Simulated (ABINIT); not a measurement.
# K2PdC2 (P-3m1): a self-consistent loop beyond G0W0, cycle by cycle, part 3 of 3

How far does self-consistency move the gap of K2PdC2 (P-3m1)?

ABINIT 10.8.3; PBEsol and many-body steps on it, plane waves. Known limits of the many-body steps: not at the basis limit; no spin polarisation; d states lean on the start; no spin-orbit coupling; coarse k mesh.

So far. Step 10 (evGW, cycle 1): Against G0W0 in ABINIT (3×3×2 mesh, 101 bands, screening to 106.1 eV, Godby-Needs plasmon pole), the gap moves by +0.321 eV. Step 13 (evGW, cycle 2): Against the cycle before, the gap moves by +0.033 eV.

In doubt: a PseudoDojo file used here is known to give poor structures and forces, which bears on pressures, cells, forces and phonons.

## 15. Screening, 3×3×2 mesh, 101 bands, screening to 106.1 eV

This step: RPA screening on PBEsol from quasiparticle energies, plane waves, norm-conserving pseudopotentials.

File run.abi:

```
acell 3*1.0 Angstrom
rprim 
  5.118184061448 -0.000000000011 0.000000000000
  -2.559092030714 4.432477418464 0.000000000000
  0.000000000000 0.000000000000 5.258137180000
ntypat 3
znucl 19 46 6
natom 5
typat 1 1 2 3 3
xred 
  0.666666666667 0.333333333333 0.720198210000
  0.333333333333 0.666666666667 0.279801790000
  0.000000000000 0.000000000000 0.000000000000
  0.000000000000 0.000000000000 0.620196780000
  0.000000000000 0.000000000000 0.379803220000
pp_dirpath "pseudos"
pseudos "K.upf, Pd.upf, C.upf"
ecut 37
ngkpt 3 3 2
nshiftk 1
shiftk 0 0 0
kptopt 1
chksymbreak 0
istwfk *1
occopt 1
irdwfk 1
optdriver 3
nband 101
ecuteps 3.9
inclvkb 2
awtr 1
symchi 1
irdqps 1
gwcalctyp 10
nqptdm 5
qptdm 
  0.3333333333 0.0000000000 0.0000000000
  0.3333333333 0.3333333333 0.0000000000
  0.0000000000 0.0000000000 0.5000000000
  0.3333333333 0.0000000000 0.5000000000
  0.3333333333 0.3333333333 0.5000000000
indata_prefix "in"
outdata_prefix "out"
tmpdata_prefix "tmp"
```

File mrgscr.stdin:

```
2
merged
q0_SCR
out_SCR
1
```

Launch:

```sh
> OMP_NUM_THREADS=1 mpirun -n 4 abinit run.abi > log; mrgscr < mrgscr.stdin
```

Numbers of over 12 decimals in the logs are rounded to 6 here.

The log of the run:

```text
.Version 10.8.3 of ABINIT. v10.8.2 released Aug 2026.

 Symmetries : space group P-3 m 1 (#164); Bravais hP (primitive hexag.)
[... echo of the input left out ...]
== DATASET  1 ==================================================================
-   mpi_nproc: 4, omp_nthreads: 1 (-1 if OMP is not activated)

--- !DatasetInfo
iteration_state: {dtset: 1, }
dimensions: {natom: 5, nkpt: 6, mband: 101, nsppol: 1, nspinor: 1, nspden: 1, mpw: 8704, }
cutoff_energies: {ecut:  37.0, pawecutdg:  -1.0, }
[...]
q-point number  1        q = ( 0.333333, 0.000000, 0.000000) [r.l.u.]
--------------------------------------------------------------------------------
[... chi0 elements left out ...]
  Average fulfillment of the sum rule on Im[epsilon] for q-point    2 :     57.62  [%]

--------------------------------------------------------------------------------
  q-point number  2        q = ( 0.333333, 0.333333, 0.000000) [r.l.u.]
--------------------------------------------------------------------------------
[... chi0 elements left out ...]
  Average fulfillment of the sum rule on Im[epsilon] for q-point    3 :     54.62  [%]

 [... 3 further q-points ...]
```

Run time: 28 s. Hardware: 4 MPI ranks of Arm Neoverse V1, shared host; peak memory 0.99 GiB; 1.9 min of CPU time.

This step gave:

* plasma frequency: 22.55 eV
* plane waves in the screening matrix: 315

This screening reads the quasiparticle levels of the cycle before.

## 16. evGW, cycle 3

This step: evGW on PBEsol, plane waves, norm-conserving pseudopotentials.

run.abi: that of step 15 with these lines changed.

```diff
@@ -26,12 +26,10 @@
 irdwfk 1
-optdriver 3
+optdriver 4
 nband 101
-ecuteps 3.9
-inclvkb 2
-awtr 1
-symchi 1
-irdqps 1
 gwcalctyp 10
-nqptdm 5
-qptdm 
+ecutsigx 37
+symsigma 1
+nkptgw 6
+kptgw 
+  0.0000000000 0.0000000000 0.0000000000
   0.3333333333 0.0000000000 0.0000000000
@@ -41,2 +39,13 @@
   0.3333333333 0.3333333333 0.5000000000
+bdgw 
+  14 26
+  14 26
+  14 26
+  14 26
+  14 26
+  14 26
+ecuteps 3.9
+irdscr 1
+ppmodel 1
+irdqps 1
 indata_prefix "in"
```

Launch:

```sh
> OMP_NUM_THREADS=1 mpirun -n 4 abinit run.abi > log
```

The log of the run:

```text
.Version 10.8.3 of ABINIT. v10.8.2 released Aug 2026.

 Symmetries : space group P-3 m 1 (#164); Bravais hP (primitive hexag.)
[... echo of the input left out ...]
== DATASET  1 ==================================================================
-   mpi_nproc: 4, omp_nthreads: 1 (-1 if OMP is not activated)

--- !DatasetInfo
iteration_state: {dtset: 1, }
dimensions: {natom: 5, nkpt: 6, mband: 101, nsppol: 1, nspinor: 1, nspden: 1, mpw: 8704, }
cutoff_energies: {ecut:  37.0, pawecutdg:  -1.0, }
[...]
.  kptgw no:  4; Maximum DeltaE = (  -0.001   0.001) for band index:  1
.  kptgw no:  5; Maximum DeltaE = (  -0.012  -0.008) for band index:  1
.  kptgw no:  6; Maximum DeltaE = (  -0.015  -0.011) for band index:  1

== END DATASET(S) ==============================================================
================================================================================

 -outvars: echo values of variables after computation  --------
           etotal      0.0000000000E+00
            nband         101
             nkpt           6
          spgroup         164
 [... the other variables as echoed above ...]

 Calculation completed.
```

Run time: 1.7 min. Hardware: 4 MPI ranks; peak memory 1.7 GiB.

Numbers from this step:

| Property | Result |
| --- | --- |
| quasiparticle gap on the mesh | 2.791 eV |
| gap of the density functional on the mesh | 1.694 eV |
| k of the valence top | 0, 0, 0.5 |
| k of the conduction bottom | 0.3333, 0, 0.5 |
| least direct quasiparticle gap on the computed points | 2.819 eV |

Against the cycle before, the gap moves by +0.003 eV.

## 17. Side by side

Times are wall times on 4 MPI ranks of Arm Neoverse V1, shared host, good to a factor of about two. A run's time includes the screening step that it read.

```csv
run,mesh,bands,screening cutoff (eV),DFT gap (eV),gap on the mesh (eV),direct (eV),ε∞ used,time
G0W0,3×3×2,101,106.1,1.694,2.434,2.461,10.52,61 s
"evGW0, cycle 1",3×3×2,101,106.1,1.694,2.615,2.644,10.52,2.4 min
"evGW0, cycle 2",3×3×2,101,106.1,1.694,2.525,2.553,10.52,2.4 min
"evGW0, cycle 3",3×3×2,101,106.1,1.694,2.533,2.561,10.52,2.4 min
"evGW, cycle 1",3×3×2,101,106.1,1.694,2.755,2.783,8.02,2.5 min
"evGW, cycle 2",3×3×2,101,106.1,1.694,2.788,2.815,7.63,2.5 min
"evGW, cycle 3",3×3×2,101,106.1,1.694,2.791,2.819,7.57,2.5 min
```

## 18. What came out

| Item | Value |
| --- | --- |
| G0W0 | 2.434 eV |
| evGW0, cycle 1 | 2.615 eV |
| evGW0, cycle 2 | 2.525 eV |
| evGW0, cycle 3 | 2.533 eV |
| evGW, cycle 1 | 2.755 eV |
| evGW, cycle 2 | 2.788 eV |
| evGW, cycle 3 | 2.791 eV |
| known limits | not at the basis limit; no spin polarisation; d states lean on the start; no spin-orbit coupling; coarse k mesh |

What this shows: Only the bands that the input lists are updated; the others, empty or deep, keep the functional's energies or take a rigid shift. The evGW loop starts from the last levels of evGW0, so its cycles and time come on top of those. evGW0 ends at 2.53 eV, +0.10 eV from G0W0, after 3 cycles that took 5.1 min beside the first screening; the last moved the gap by 0.008 eV. evGW ends at 2.79 eV, +0.36 eV from G0W0, after 3 cycles that took 7.5 min beside the first screening; the last moved the gap by 0.003 eV. The first cycle of evGW0 takes the full correction, without the factor Z, so it overshoots the one-shot value. Bands and cutoff are finite, so the gap is not at the basis limit. The miss can reach some tenths of an eV and take either sign; the mesh is an error of its own. A denser mesh or path gives a starting gap of 1.36 eV: the GW mesh misses a band edge, so its gaps are not the fundamental one. The 3×3×2 mesh is coarse for this cell, which bears on the long-range parts of exchange and screening. In the updated screening the q = 0 part is built from Kohn-Sham bands under a rigid shift, the other q from the quasiparticle levels. The runs have no spin polarisation. For a closed low-spin shell that is the natural state; where a d or f shell is open it is a constraint, and the gap is then not the crystal's own. With d states at the gap, one-shot GW leans hard on its start. The many-body steps are scalar-relativistic: spin-orbit coupling is not in them.

[Paths, hosts, dates, memory and timing lines, banners, echoed tables and standing remarks are left out of the program output.]

[Logs are printed without paths, hosts, clocks, repeated set-up lines and the standing remarks that a program may print on its own settings, such as how far it seeks lower states.]

[Runs of the session that timed out or met a known fault of the program may be left out.]

[Hosts, paths, dates, database ids (printed as entryN), source tags and the programs' standing remarks are cut or masked in the printed files.]

[G0W0 gaps are taken among the corrected bands and points alone; a level outside them can change the order at an edge.]

[Where the unnamed code stands beside ABINIT at settings called matched, ABINIT's density can come from a denser mesh and the files from another edition; pairs whose starting gaps differed by over 0.03 eV were left out, so agreement reads better than it is.]
